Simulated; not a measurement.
# How fast states decay through Bi2O3, part 2 of 2

Aim: the decay constants that govern tunnelling through Bi2O3.

PBE DFT, plane waves, PAW files (the session's first sound run).

So far, decay constant at the filling level, slowest listed point (Å⁻¹): step 3 (decaying states in the gap, plane (100), k-mesh 7×4×7) 0.259; step 5 (plane (001), k-mesh 7×7×7) 0.269.

## Step 6: A check of the settings: scf.algorithm = "density_mixing" (continued)

K parallel (0, 0); values up to 1.5 1/Å, a degenerate pair printed once or twice; energies at which all values exceed this have no row. Table of Im kz of the slowest decaying states by energy, zero at the highest filled level on the SCF mesh:

| energy (eV) | decay 1 (Å⁻¹) | decay 2 (Å⁻¹) | decay 3 (Å⁻¹) | decay 4 (Å⁻¹) |
| --- | --- | --- | --- | --- |
| -1.000 | 0.118 | 0.134 | 0.397 | 0.620 |
| -0.800 | 0.242 | 0.419 | 0.573 | 0.702 |
| -0.600 | 0.358 | 0.431 | 0.526 | 0.705 |
| -0.400 | 0.430 | 0.435 | 0.516 | 0.708 |
| -0.200 | 0.144 | 0.433 | 0.460 | 0.525 |
| 0.000 | 0.257 | 0.425 | 0.475 | 0.535 |
| 0.200 | 0.326 | 0.411 | 0.484 | 0.544 |
| 0.400 | 0.379 | 0.391 | 0.488 | 0.551 |
| 0.600 | 0.363 | 0.422 | 0.490 | 0.558 |
| 0.800 | 0.327 | 0.459 | 0.492 | 0.564 |
| 1.000 | 0.279 | 0.493 | 0.497 | 0.570 |
| 1.200 | 0.211 | 0.529 | 0.539 | 0.575 |
| 1.400 | 0.0761 | 0.403 | 0.524 | 0.565 |
| 1.600 | 0.283 | 0.548 | 0.556 | 0.587 |
| 1.800 | 0.108 | 0.533 | 0.564 | 0.595 |

K parallel (0, -0.5); values up to 1.5 1/Å, a degenerate pair printed once or twice; energies at which all values exceed this have no row. The Im kz of the slowest decaying states by energy, zero at the highest filled level on the SCF mesh:

```
energy (eV)  decay 1 (Å⁻¹)  decay 2 (Å⁻¹)  decay 3 (Å⁻¹)  decay 4 (Å⁻¹)
      -1.00          0.343          0.352          0.591          0.737
      -0.90          0.308          0.382          0.598          0.772
      -0.75          0.195          0.429          0.607          0.789
      -0.65          0.225          0.226          0.456          0.612
      -0.55          0.264          0.292          0.454          0.510
      -0.40          0.312          0.350          0.394          0.620
      -0.30          0.340          0.376          0.377          0.623
      -0.20          0.363          0.364          0.396          0.624
      -0.05          0.344          0.397          0.417          0.626
       0.00          0.337          0.407          0.422          0.626
       0.05          0.331          0.416          0.426          0.626
       0.15          0.317          0.432          0.434          0.626
       0.30          0.295          0.436          0.460          0.625
       0.40          0.278          0.437          0.475          0.624
       0.50          0.259          0.436          0.490          0.623
       0.60          0.237          0.434          0.504          0.621
       0.75          0.196          0.430          0.525          0.617
       0.85          0.160          0.425          0.538          0.614
       0.95          0.107          0.421          0.550          0.611
       1.10          0.412          0.568          0.606          0.628
       1.20          0.405          0.580          0.601          0.617
       1.30          0.397          0.591          0.597          0.606
       1.45          0.384          0.588          0.590          0.606
       1.55          0.374          0.575          0.584          0.615
       1.65          0.363          0.562          0.579          0.623
       1.80          0.345          0.541          0.569          0.635
       1.90          0.333          0.526          0.563          0.641
```

K parallel (0.5, 0); values up to 1.5 1/Å, a degenerate pair printed once or twice; energies at which all values exceed this have no row. The Im kz of the slowest decaying states by energy, zero at the highest filled level on the SCF mesh:

| energy (eV) | decay 1 (Å⁻¹) | decay 2 (Å⁻¹) | decay 3 (Å⁻¹) | decay 4 (Å⁻¹) |
| --- | --- | --- | --- | --- |
| -1.000 | 0.510 | 0.536 | 0.948 | - |
| -0.800 | 0.501 | 0.520 | 0.970 | - |
| -0.600 | 0.0765 | 0.338 | 0.554 | 0.988 |
| -0.400 | 0.236 | 0.589 | 1.00 | - |
| -0.200 | 0.321 | 0.554 | 0.673 | 1.01 |
| 0.000 | 0.288 | 0.444 | 0.540 | 0.724 |
| 0.200 | 0.295 | 0.499 | 0.529 | 0.765 |
| 0.400 | 0.304 | 0.518 | 0.538 | 0.803 |
| 0.600 | 0.311 | 0.505 | 0.570 | 0.842 |
| 0.800 | 0.317 | 0.490 | 0.598 | 0.888 |
| 1.000 | 0.321 | 0.473 | 0.624 | 0.959 |
| 1.200 | 0.323 | 0.452 | 0.648 | 1.05 |
| 1.400 | 0.323 | 0.426 | 0.674 | 1.02 |
| 1.600 | 0.321 | 0.395 | 0.704 | 0.976 |
| 1.800 | 0.315 | 0.355 | 0.746 | 0.928 |

The energy agrees with the twin's within 2e-6 eV and the result to the printed digits, after as many cycles: the change makes no difference here.

## Step 7: A repeat with changed settings

This step: PBE DFT, plane waves, PAW files; complex bands by layer matching along the plane's normal; changed: crystal.atoms[1].position = [0.985623, 0.984743, 0.028754], scf.max_iter = 80.

This run repeats an earlier one, its twin (the complex run, plane (100)), with two settings changed (starting moments or atoms, scf.max_iter; files written aside). The setting was drawn as a possible misstep, on purpose. Where the input is shown as a difference, that is against the step before, not the twin.

input.yaml

```yaml
crystal:
  lattice:
    - [3.796824, 0.0, 0.0]
    - [0.0, 7.3460312784, 0.0]
    - [1.898412, -1.1956411673, 3.291382615]
  atoms:
    - { symbol: Bi, position: [0.985623, 0.984743, 0.028754] }
    - { symbol: Bi, position: [0.985623, 0.984743, 0.028754] }
    - { symbol: O, position: [0.430791, 0.832392, 0.138418] }
    - { symbol: O, position: [0.194317, 0.499063, 0.611366] }
    - { symbol: O, position: [0.656605, 0.150682, 0.68679] }
kpoints:
  mp_grid: { grid: [7, 4, 7] }
scf:
  occupations: { method: fixed }
  max_iter: 80
hamiltonian:
  xc: pbe
output:
  eigenvalues: true
  transmission:
    leads: [[0, 0]]
    kpoints: [[0.0, 0.0], [0.0, -0.5], [0.5, 0.0]]
    e_range: [-1.0, 1.92]
    de: 0.05
```

Started as:

```console
> dft run input.yaml --threads 2 --pin off --max-ram 4096MiB --backend cpu --events-out ev --progress --plain --runs-dir out
```

The job ended after 0.03 s (2 threads of Intel Xeon 6975P-C (Granite Rapids), shared host; peak memory 0.05 GiB).

The program refused the input before any cycle.

The program's message: “Error: atoms 0 (Bi) and 1 (Bi) coincide: fractional positions [0.985623, 0.984743, 0.028754] and [0.985623, 0.984743, 0.028754] are 0.00e0 Å apart, within the symmetry tolerance 1e-5 (fractional) on e …”

The change that led to it: crystal.atoms[1].position = [0.985623, 0.984743, 0.028754].

## Step 8: Results

```yaml
band_gap: 0.918 eV
least_decay_constant_at_mid_gap_normal_to_100: 0.259 Å⁻¹
least_decay_constant_at_mid_gap_normal_to_001: 0.269 Å⁻¹
least_decay_constant_on_a_mesh_normal_to_100: 0.224 Å⁻¹
```

In words: With PBE, the slowest decay at the wavevectors tried is κ = 0.259 Å⁻¹, normal to (100). Through such a film the transmission near mid-gap falls as exp(−2κd), a factor of ten every 4.4 Å. The directions tried decay at nearly the same rate. A free electron under a barrier of half the gap would need a mass of 0.56 mₑ to decay at this rate. The slowest decay isn't at the zone centre. The mesh normal to (100) finds a slower decay than the listed points did, 0.224 Å⁻¹. A semilocal functional narrows gaps, while spin-orbit coupling, left out here, narrows them in compounds of heavy elements, so the error in κ can go either way.

[Logs are printed without paths, hosts, clocks, repeated set-up lines and the standing remarks that a program may print on its own settings, such as how far it seeks lower states.]

[Hosts, paths, dates, database ids (printed as entryN), source tags and the programs' standing remarks are cut or masked in the printed files.]
